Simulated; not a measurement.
# TbIn3: spectral function in the small cell's zone

Wanted: the spectral function A(k,E) of TbIn3 along the parent's path. Spin–orbit coupling is left out of the bands unless a step names it.

Calculated with an electronic-structure code; DFT, LDA+U, plane-wave PAW, default files, scalar-relativistic, in the first sound run; inputs show where later runs differ.

In doubt: a part-filled 4f shell, where there is one, can sit in one of many states, so energies may not be the lowest and differences between runs may mislead; derivatives with an open 4f shell can jump between states, which bears on forces and vibrations.

## (1) Starting point

It takes space group Pm-3m (No. 221, cubic). Conventional cell: a = 4.590 Å, b = 4.590 Å, c = 4.590 Å, α = 90.00°, β = 90.00°, γ = 90.00°. Nearest to Tb lie 12 In at 3.25 Å. Nearest to In lie 8 In at 3.25 Å and 4 Tb at 3.25 Å. Farther neighbours are not listed.

As a file:

```cif
data_structure
_symmetry_space_group_name_H-M 'P 1'
_symmetry_Int_Tables_number 1
_cell_length_a 4.5896
_cell_length_b 4.5896
_cell_length_c 4.5896
_cell_angle_alpha 90.000
_cell_angle_beta 90.000
_cell_angle_gamma 90.000
_cell_volume 96.68
loop_
_atom_site_label
_atom_site_type_symbol
_atom_site_fract_x
_atom_site_fract_y
_atom_site_fract_z
_atom_site_occupancy
Tb1 Tb 0.00000 0.00000 0.00000 1
In2 In 0.50000 0.50000 0.00000 1
In3 In 0.50000 0.00000 0.50000 1
In4 In 0.00000 0.50000 0.50000 1
```

## (2) Effective bands

The supercell folds the bands of 4 small cells together. Projecting each state on the small cell's wave vectors undoes that and gives the initial-state part of what angle-resolved photoemission maps, without matrix elements.

The input, input.yaml:

```yaml
crystal:
  lattice:
    - [4.5896, 0.0, 0.0]
    - [0.0, 4.5896, 0.0]
    - [0.0, 0.0, 4.5896]
  atoms:
    - { symbol: Tb, position: [0.0, 0.0, 0.0], spin: 6.0 }
    - { symbol: In, position: [0.5, 0.5, 0.0] }
    - { symbol: In, position: [0.5, 0.0, 0.5] }
    - { symbol: In, position: [0.0, 0.5, 0.5] }
magnetization:
  spin_polarized: true
kpoints:
  mp_grid: { grid: [8, 8, 8] }
  band_path:
    path:
      - [[0.0, 0.0, 0.0], [0.0, 0.5, 0.0], [0.5, 0.5, 0.0], [0.0, 0.0, 0.0], [0.5, 0.5, 0.5], [0.0, 0.5, 0.0]]
      - [[0.5, 0.5, 0.5], [0.5, 0.5, 0.0]]
    npoints: 8
scf:
  occupations: { method: fermi_dirac, width: 0.05 }
  n_extra_bands: 10
hamiltonian:
  xc: lda
  pseudopotentials: { kind: paw }
  hubbard: [{ species: Tb, l: f, u_eff: 6 }]
output:
  forces: true
  stress: true
  dos:
    projected: true
    de: 0.05
    e_range: [-30, 12]
    nscf_kmesh: { grid: [10, 10, 10] }
  fatbands: true
  eigenstates:
    kpoints:
      - [0.0, 0.0, 0.0]
      - [0.0, 0.08333333, 0.0]
      - [0.0, 0.16666667, 0.0]
      - [0.0, 0.25, 0.0]
      - [0.0, 0.33333333, 0.0]
      - [0.0, 0.41666667, 0.0]
      # [... 44 more points ...]
      - [0.16666667, 0.0, 0.0]
      - [0.08333333, 0.0, 0.0]
    e_range: [-9.0, 4.0]
    unfold: { supercell_matrix: [[-1, 1, 1], [1, -1, 1], [1, 1, -1]] }
```

The run is started by

```bash
$ dft run input.yaml --threads 4 --pin off --max-ram 10240MiB --backend cpu --events-out ev --progress --plain --runs-dir out
```

Numbers of over 12 decimals in the logs are rounded to 6 here.

The program printed:

```text
Tb: projections on atomic orbitals take those of the free atom [Kr 4d10] 4f9 5s2 5p6 5d0 6s2, of charge +0.00 (hamiltonian.pseudopotentials.projection_atoms); the dataset's partial waves leave at most 4.5e-4 of an orbital's norm unspanned inside its sphere
In: projections on atomic orbitals take those of the free atom [Kr] 4d10 5s2 5p1, of charge +0.00 (hamiltonian.pseudopotentials.projection_atoms); the dataset's partial waves leave at most 3.8e-6 of an orbital's norm unspanned inside its sphere
scf.n_extra_bands = 10 over 29 filled bands (N_el = 58.0): the run solves 39 bands
Engine: dft, x86_64-unknown-linux-gnu
Pseudopotentials: kind: paw
Pseudopotential: Tb, paw, valence charge 19, recommended cutoff 420 eV (normal), Tb.paw
Pseudopotential: In, paw, valence charge 13, recommended cutoff 420 eV (normal), In.paw
Functional definition: SPW92
  exchange = slater_x
  correlation = pw_c
Crystal: 4 atoms, lattice volume = 96.677 Å³
Basis set: ecut = 420 eV, 1863 PW (Γ)
Bands: 40, of which v1, the nominal top of the filled ones, is band 29 counted from 1 (28 counted from 0)
Symmetry: 48 space group operations
Space group: Pm-3m (ITA 221), of the structure as read, at distance tolerance 4.6e-5 Å
Magnetic group: BNS 221.92 (UNI 1594), of the structure as read, at distance tolerance 4.6e-5 Å
k-points: 35 of 512
Non-local potential: Tb, projectors of the file, l = 0: 3, l = 1: 2, l = 2: 2, l = 3: 3
Non-local potential: In, projectors of the file, l = 0: 2, l = 1: 2, l = 2: 2, l = 3: 2
PAW form: soft (Blöchl's): semilocal exchange-correlation on the pseudo side does not see the compensation charge
PAW frozen core: Tb, regenerated for the run's functional, and the local potential with it (the file was generated under x = pbe(κ = 0.804, μ = 0.219515), c = pbe(β = 0.066725))
PAW frozen core: In, regenerated for the run's functional, and the local potential with it (the file was generated under x = pbe(κ = 0.804, μ = 0.219515), c = pbe(β = 0.066725))
PAW one-centre angular grid: Tb, 590 points (default); XC on 64 Gauss nodes
PAW one-centre angular grid: In, 590 points (default); XC on 64 Gauss nodes
Initial density: superposition of atomic densities (chi_scale 0.1, normalization cell)
Initial wavefunctions: pseudopotential atomic-orbital guess
Functional: x = slater, c = lda
SCF iter   1: F=—  HF=-26106.203374 eV  |F-HF|=—  |Δ(HF+E_count)|=         —  Δρ=4.80e-2 (↑1.36e-2 ↓4.80e-2)  dr2=2.21e0  dr2_m=5.24e-1  M=6.060 μB ∫|m|=6.144 μB  β_m=0.30  ethr=3.10e-3  ⟨swp⟩=5.9  Hψ=11741  notcnv=0  defer=23
preconditioner: auto → Kerker (q_TF=auto, 2.506 Å⁻¹)  [metal: Δε(μ)=0.035 eV  Ē_g=13.578 eV  σ=0.050 eV  W_gap=0.17  n_scr=26 (ndim 8)  ℏωp=28.3 eV  f_vac=0.000  D(μ)=1.55/eV (n_scr^D=6)]
spin=Collinear: Kerker preconditioning applied to the charge; magnetization (m = ρ↑ − ρ↓) channel mixes plain (no charge-response kernel on spin).
SCF iter   2: F=—  HF=-26106.289625 eV  |F-HF|=—  |Δ(HF+E_count)|=   8.63e-2  Δρ=3.58e-2 (↑1.10e-2 ↓3.58e-2)  dr2=1.06e0  dr2_m=3.66e-1  M=6.097 μB ∫|m|=6.185 μB  β_m=0.65  ethr=3.10e-3  ⟨swp⟩=2.1  Hψ=4368  notcnv=0
SCF iter   3: F=—  HF=-26106.628172 eV  |F-HF|=—  |Δ(HF+E_count)|=   3.39e-1  Δρ=6.37e-3 (↑6.37e-3 ↓3.87e-3)  dr2=1.14e-1  dr2_m=2.17e-3  M=6.128 μB ∫|m|=6.231 μB  β_m=0.58  ethr=1.83e-3  ⟨swp⟩=2.8  Hψ=5840  notcnv=0
SCF iter   4: F=—  HF=-26106.565024 eV  |F-HF|=—  |Δ(HF+E_count)|=   6.31e-2  Δρ=2.25e-3 (↑1.82e-3 ↓2.25e-3)  dr2=1.59e-2  dr2_m=7.29e-4  M=6.127 μB ∫|m|=6.237 μB  β_m=0.78  ethr=1.96e-4  ⟨swp⟩=3.1  Hψ=6117  notcnv=0
SCF iter   5: F=—  HF=-26106.571409 eV  |F-HF|=—  |Δ(HF+E_count)|=   6.39e-3  Δρ=8.00e-4 (↑7.91e-4 ↓8.00e-4)  dr2=4.43e-3  dr2_m=3.64e-6  M=6.121 μB ∫|m|=6.233 μB  β_m=0.89  ethr=2.75e-5  ⟨swp⟩=2.0  Hψ=4023  notcnv=0
SCF iter   6: F=—  HF=-26106.570591 eV  |F-HF|=—  |Δ(HF+E_count)|=   8.19e-4  Δρ=3.01e-4 (↑2.01e-4 ↓3.01e-4)  dr2=4.34e-4  dr2_m=4.52e-6  M=6.116 μB ∫|m|=6.230 μB  β_m=0.89  ethr=7.64e-6  ⟨swp⟩=2.0  Hψ=5425  notcnv=0
SCF iter   7: F=—  HF=-26106.570493 eV  |F-HF|=—  |Δ(HF+E_count)|=   9.73e-5  Δρ=8.93e-5 (↑8.93e-5 ↓7.65e-5)  dr2=4.91e-5  dr2_m=1.38e-6  M=6.116 μB ∫|m|=6.230 μB  β_m=0.95  ethr=7.49e-7  ⟨swp⟩=2.0  Hψ=5041  notcnv=0
Bands: 39, of which v1, the nominal top of the filled ones, is band 29 counted from 1 (28 counted from 0)
Symmetry: 16 space group operations
k-points: 75 of 512
Initial density: handed on by an earlier stage of this run
SCF iter   1: F=—  HF=-26106.576726 eV  |F-HF|=—  |Δ(HF+E_count)|=         —  Δρ=1.32e-2 (↑2.40e-4 ↓1.32e-2)  dr2=2.60e-2  dr2_m=3.93e-2  M=6.120 μB ∫|m|=6.230 μB  ethr=1.72e-6  ⟨swp⟩=8.6  Hψ=34855  notcnv=0  defer=208
iteration 1: the SCF starts in the orbital order of the open f shells that the search before it chose, by its bands or by converging an SCF in each of two, with that order's moments; no other order was found more than 0.2 meV higher (one found slightly lower counts as degenerate)
preconditioner: auto → Kerker (q_TF=auto, 2.506 Å⁻¹)  [metal: Δε(μ)=0.071 eV  Ē_g=14.178 eV  σ=0.050 eV  W_gap=0.34  n_scr=26 (ndim 8)  ℏωp=28.3 eV  f_vac=0.000  D(μ)=1.44/eV (n_scr^D=6)]
spin=Collinear: Kerker preconditioning applied to the charge; magnetization (m = ρ↑ − ρ↓) channel mixes plain (no charge-response kernel on spin).
SCF iter   2: F=—  HF=-26106.581311 eV  |F-HF|=—  |Δ(HF+E_count)|=   4.59e-3  Δρ=5.01e-4 (↑5.01e-4 ↓1.68e-4)  dr2=1.28e-4  dr2_m=2.62e-5  M=6.121 μB ∫|m|=6.231 μB  β_m=0.30  ethr=1.72e-6  ⟨swp⟩=3.1  Hψ=16339  notcnv=0
SCF iter   3: F=—  HF=-26106.581286 eV  |F-HF|=—  |Δ(HF+E_count)|=   2.50e-5  Δρ=3.57e-4 (↑3.57e-4 ↓1.24e-4)  dr2=7.15e-5  dr2_m=1.31e-5  M=6.121 μB ∫|m|=6.231 μB  β_m=0.61  ethr=2.21e-7  ⟨swp⟩=1.5  Hψ=6220  notcnv=0
SCF iter   4: F=—  HF=-26106.581265 eV  |F-HF|=—  |Δ(HF+E_count)|=   2.08e-5  Δρ=5.31e-5 (↑5.31e-5 ↓2.72e-5)  dr2=6.01e-6  dr2_m=2.14e-7  M=6.121 μB ∫|m|=6.231 μB  β_m=0.54  ethr=1.23e-7  ⟨swp⟩=1.8  Hψ=7635  notcnv=0
SCF iter   5: F=—  HF=-26106.581263 eV  |F-HF|=—  |Δ(HF+E_count)|=   2.90e-6  Δρ=1.42e-5 (↑1.42e-5 ↓1.31e-5)  dr2=1.75e-6  dr2_m=3.97e-9  M=6.121 μB ∫|m|=6.231 μB  β_m=0.77  ethr=1.04e-8  ⟨swp⟩=2.0  Hψ=9983  notcnv=0
SCF iter   6: F=-26106.581262 eV  HF=-26106.581262 eV  |F-HF|=5.36e-8  |Δ(HF+E_count)|=   5.19e-7  Δρ=4.14e-6 (↑3.94e-6 ↓4.14e-6)  dr2=8.30e-8  dr2_m=3.92e-9  M=6.121 μB ∫|m|=6.231 μB  ethr=1.72e-10  ⟨swp⟩=4.8  Hψ=26935  notcnv=0
SCF 1 converged in 6 iterations: F = -26106.581262 eV  dr2 = 8.30e-8
  greatest PAW one-centre occupation: 0.996 electrons in one spin orbital (limit 2), on the Tb atom at site 0 (counted from 0), in its partial waves of l = 0
NSCF: frozen V_eff on 50 k-points
NSCF: frozen V_eff on 126 k-points
[...]
SCF converged after 13 iterations (7 of them in the search for the orbital order of the open f shells)
Magnetization: 6.1207 μB (32.0604 up, 25.9396 down)
Absolute magnetization: 6.2302 μB (∫|ρ↑−ρ↓|, with the PAW one-centre terms)
Spin contamination: 0.0201 ħ² per cell (⟨S²⟩ above its minimum at these occupations)
Per-site moments (μB) at R_I (Å): [(6.101021, 1.338702), (-0.011492, 1.338702), (-0.011492, 1.338702), (-0.0097407, 1.338702)]
Free energy (F): -26106.581262 eV
Harris-Foulkes:  -26106.581262 eV  (|F-HF|=5.36e-8)
Internal energy: -26106.568646 eV  (E = F + TS)
E sigma→0 (E₀):  -26106.574954 eV
Entropy (-TS):   -0.012616 eV (-3.154 meV/atom)
Fermi energy:    12.457847 eV
--- Per-component energies (eV) ---
  E_band       = -43.941930
  E_kinetic    = 1090.427232
  E_local      = -5709.027291  (includes V_loc(G=0)·N_el)
  E_nonlocal   = 1765.296036
  E_hartree    = 2264.348816
  E_xc         = -834.100263
  E_vxc        = -515.118588  (∫ρ·V_xc dr)
  E_hubbard    = 0.166287  (on-site DFT+U / exact-exchange correction)
  E_vhub       = -23.640407  (the Hubbard potential's part of the band-sum identity)
  E_paw        = -18541.657865  (= ΣΔE_a)
  E_vpaw       = -1180.579900  (= ΣTr[D̂ρ^β])
  E_aug_tail   = 0.000073  (compensation charges beyond the density's cutoff)
  E_ewald      = -6144.302551
  E_core_change = 2.280880  (= ΣΔE_core)
  E_smearing   = -0.012616  (= −TS)
  E_closure    = 0.000000  (closes the sum)
  Σ components = -26106.581262   (vs F -26106.581262, Δ=0.00e0)
--- Forces (eV/Å), atoms counted from 1 ---
  atom   1  Tb     0.00000000     0.00000000     0.00000000
  atom   2  In     0.00000000     0.00000000     0.00000000
  atom   3  In     0.00000000     0.00000000     0.00000000
  atom   4  In     0.00000000     0.00000000     0.00000000
  max |Σ_I F_I| component: 1.30e-29 eV/Å
--- Stress (GPa, compression-positive) ---
       -3.417110       0.000000       0.000000
        0.000000      -3.321787       0.000000
        0.000000       0.000000      -3.321787
  P = ⅓ Tr σ = -3.3536 GPa (-33.536 kbar)
--- Band table (eV; the first three rows and the last of 150) ---
  k-point 0 ↑: bands = [... 25 lower, 3.7315, 4.6135, 9.4465, 9.4738, 10.9845, 10.9845, 10.9872, 14.2401, ... 6 higher]
  k-point 1 ↑: bands = [... 25 lower, 3.7319, 4.6157, 8.7018, 9.5549, 10.9825, 10.9903, 11.5268, 14.0627, ... 6 higher]
  k-point 2 ↑: bands = [... 25 lower, 3.7329, 4.6213, 7.4468, 9.8616, 10.9524, 10.9739, 12.3398, 13.2741, ... 6 higher]
  k-point 74 ↓: bands = [... 25 lower, 10.3650, 10.3650, 14.0312, 14.0312, 14.0595, 14.3108, 14.3108, 14.3522, ... 6 higher]
Occupation matrices written to <dir>
```

The job ended after 23 s (4 threads of Intel Xeon Platinum 8559C (Emerald Rapids), shared host; peak memory 1.1 GiB).

Numbers from this step:

```
free energy                                    : -26106.5813 eV
energy at zero smearing                        : -26106.5750 eV
smearing term TS                               : 0.01262 eV
Fermi energy                                   : 12.46 eV
magnetization                                  : 6.121 μB
absolute magnetization                         : 6.230 μB
site moments                                   : 6.101, -0.01149, -0.01149, -0.009741 μB
symmetry operations                            : 16
pressure                                       : -3.354 GPa
zero of energy                                 : Fermi level
share of occupied states in no projected shell : 0.0013 of the occupied states in the window
DOS at the Fermi level                         : 1.805 states/eV/cell
```

A(k,E), total, spin up over k along the path and E. Zero: Fermi level.

Values in eV⁻¹, 12 rows by 16 columns, each cell a mean:
```
0.16 0.23 0.37 0.68 0.72 0.56 0.43 0.55 0.19 0.27 0.50 0.32 0.46 0.13 0.32 0.45
0.39 0.32 0.45 0.67 0.31 0.31 0.69 0.29 0.35 0.31 0.36 0.39 0.36 0.74 0.36 0.66
0.15 0.23 0.50 0.20 0.24 0.27 0.23 0.10 0.16 0.15 0.16 0.04 0.02 0.32 0.74 0.35
0.02 0.05 0.22 0.03 0.29 0.42 0.07 0.13 0.04 0.05 0.14 0.01 0.02 0.24 0.26 0.06
0.05 0.06 0.12 0.51 1.09 0.75 0.35 0.14 0.06 0.05 0.16 0.09 0.04 0.40 0.53 0.47
0.04 0.11 0.08 0.33 0.31 0.27 0.01 0.03 0.04 0.03 0.04 0.58 0.71 0.76 0.91 0.49
0.05 0.01 0.02 0.48 0.10 0.24 0.06 0.02 0.04 0.04 0.07 0.13 0.28 0.18 0.08 0.48
0.01 0.01 0.12 0.14 0.19 0.05 0.15 0.02 0.02 0.03 0.03 0.08 0.15 0.18 0.01 0.05
0.01 0.01 0.23 0.02 0.04 0.26 0.30 0.06 0.01 0.01 0.03 0.41 0.44 0.02 0.02 0.02
0.01 0.04 0.37 0.01 0.01 0.03 0.15 0.02 0.01 0.01 0.06 0.26 0.07 0.05 0.04 0.01
0.05 0.27 0.12 0.06 0.06 0.07 0.35 0.22 0.05 0.06 0.36 0.13 0.07 0.11 0.08 0.06
0.73 1.19 0.74 0.70 0.73 0.74 0.74 1.30 0.71 0.76 1.15 0.70 0.71 0.74 0.76 0.71
```
Columns: k along the path (Å⁻¹) from 0 to 6.14 (not evenly spaced); rows upwards: E (eV) from -8.75 to 3.65.

A(k,E), total, spin dn over k along the path and E. Zero: Fermi level.

Ten even steps from '_' (0.00 eV⁻¹) to '@' (2.26 eV⁻¹), each cell a mean:
```
__________::__======::::::----..__..::::::------::______..__
..____..__..----::::..::::::..::............__..--..::____--
==----====**++--....::------....==--..::__..::....++++==++++
####%%%%@@%%##%%@@%%%%%%@@@@@@@@##%%%%%%%%@@@@@@@@@@%%%%@@##
::::::------::--....::==::....::::::..--..........::==++==::
________..______..__::____________________________::__..____
__________..____......__________________..________..__..____
__________::____::------..________________________......____
____________::::%%##..__________________::______..::++::::..
____________--++....____________________..::__..==--++++==++
____________________::____________________--====::....::..__
____________::..______________________________..__..____::--
____________::..______..____________________..__..__________
__________::____..__________________________..__..__________
..........::....::::..........................::::..........
________..::________..____________________..==::____________
________::____________::..________________::________________
________..________________________________..________________
______::..______________::______________::__________________
______..__________________::__________..::__________________
____..::__________________::..________--____________________
____--______________________==______::..____________________
```
Columns: k along the path (Å⁻¹) from 0 to 6.14 (not evenly spaced); rows upwards: E (eV) from -8.75 to 3.65.

Electronic bands along the path, in eV, zero at the Fermi level; # counts the bands kept:

```tsv
point	up #12	up #13	up #14	up #15	down #6	down #7	down #8	down #9
Γ	-1.52	-1.52	1.74	1.86	-1.49	-1.49	1.42	1.42
halfway	-1.53	-0.17	0.77	1.39	-1.44	-0.02	0.74	1.28
X	-1.49	-1.27	1.44	1.57	-1.45	-0.98	1.25	1.38
halfway	-1.25	0.02	0.75	0.76	-1.01	0.26	0.63	0.99
M	-0.66	-0.59	1.16	1.94	-0.32	-0.32	1.25	1.43
halfway	-1.22	-0.53	0.24	1.14	-0.99	-0.48	0.53	1.31
Γ	-1.52	-1.52	1.74	1.86	-1.49	-1.49	1.42	1.42
halfway	-1.10	-1.07	1.07	1.91	-0.88	-0.86	1.14	1.47
R	-2.29	-2.29	-2.29	1.68	-2.15	-2.14	-2.14	1.53
halfway	-1.96	-1.92	0.09	2.06	-1.77	-1.76	0.22	1.47
X	-1.49	-1.27	1.44	1.57	-1.45	-0.98	1.25	1.38
jump to R	-2.29	-2.29	-2.29	1.68	-2.15	-2.14	-2.14	1.53
halfway	-1.76	-1.56	-1.54	2.21	-1.78	-1.36	-1.36	1.51
M	-0.66	-0.59	1.16	1.94	-0.32	-0.32	1.25	1.43
```

Of the projections kept (Tb s, Tb d, Tb f, In s, In p, not projected), the largest for each band there; the rest of the weight can lie on other orbitals:

```tsv
point	up #12	up #13	up #14	up #15	down #6	down #7	down #8	down #9
Γ	In p 0.98	In p 0.98	Tb d 0.98	Tb d 0.98	In p 0.96	In p 0.96	Tb f 0.97	Tb f 0.97
X	In s 0.99	Tb d 0.74	Tb d 0.46	In p 0.96	In p 0.55	Tb d 0.71	Tb f 0.57	Tb f 0.65
M	Tb d 0.68	Tb d 0.67	In p 0.63	In p 0.97	Tb d 0.62	Tb d 0.62	In p 0.62	Tb f 0.94
Γ	In p 0.98	In p 0.98	Tb d 0.98	Tb d 0.98	In p 0.96	In p 0.96	Tb f 0.97	Tb f 0.97
R	In p 0.96	In p 0.96	In p 0.96	Tb s 0.98	In p 0.95	In p 0.95	In p 0.95	Tb f 1.00
X	In s 0.99	Tb d 0.74	Tb d 0.46	In p 0.96	In p 0.55	Tb d 0.71	Tb f 0.57	Tb f 0.65
```

Peaks of A(k,E) at the labelled points: for each region the eleven nearest the zero at most, each over 6 % of that point's highest, and the highest may be left out; weight and spread sum the levels within three half widths or 0.3 eV, so near peaks share levels. Peaks of the spectral function, the first 40 of 63 rows:

```tsv
point	weight on	E (eV)	A (1/eV)	weight near the peak	rms spread of levels (eV)
Γ	total	-7.89	1.01	0.244	0
Γ	total	-4.43	0.952	0.239	0
Γ	total	-3.03	0.362	0.125	0.055
Γ	total	-1.51	0.625	0.16	0.015
Γ	total	1.43	2.137	0.699	0.093
Γ	total	1.85	4.993	1.656	0.089
Γ	total	2.43	2.476	0.65	0.069
Γ	total	2.85	0.429	0.122	0.095
Γ	total	3.43	0.781	0.242	0.047
X	total	-7.89	1.047	0.253	0
X	total	-4.43	1.039	0.256	0
X	total	-2.97	3.725	1.293	0.052
X	total	-1.51	7.509	1.947	0.015
X	total	1.43	2.407	0.753	0.091
X	total	1.85	5.779	1.783	0.086
X	total	2.45	3.476	1.117	0.106
X	total	2.67	1.873	1.43	0.176
X	total	2.85	1.643	0.627	0.095
X	total	3.49	2.041	0.587	0.044
U	total	-1.21	6.767	2.811	0.12
U	total	-1.01	3.713	2.079	0.098
U	total	-0.51	4.057	1.074	0.026
U	total	0.23	0.491	0.089	0
U	total	0.53	0.443	0.169	0.149
U	total	1.31	0.995	0.747	0.162
U	total	1.59	2.435	1.353	0.162
U	total	1.81	2.635	1.424	0.138
U	total	2.75	2.299	1.097	0.122
U	total	2.99	2.54	1.721	0.199
U	total	3.15	2.208	1.105	0.119
K	total	-1.21	6.767	2.811	0.12
K	total	-1.01	3.713	2.079	0.098
K	total	-0.51	4.057	1.074	0.026
K	total	0.23	0.491	0.089	0
K	total	0.53	0.443	0.169	0.149
K	total	1.31	0.995	0.747	0.162
K	total	1.59	2.435	1.353	0.162
K	total	1.81	2.635	1.424	0.138
K	total	2.75	2.299	1.097	0.122
K	total	2.99	2.54	1.721	0.199
```

(Continued in part 2 of 2.)

[Logs are printed without paths, hosts, clocks, repeated set-up lines and the standing remarks that a program may print on its own settings, such as how far it seeks lower states.]

[Hosts, paths, dates, database ids (printed as entryN), source tags and the programs' standing remarks are cut or masked in the printed files.]

[Maps of the electrostatic potential energy from the program leave out the sawtooth potential of an applied field or a dipole correction, so their vacuum need not be flat; work functions include it.]
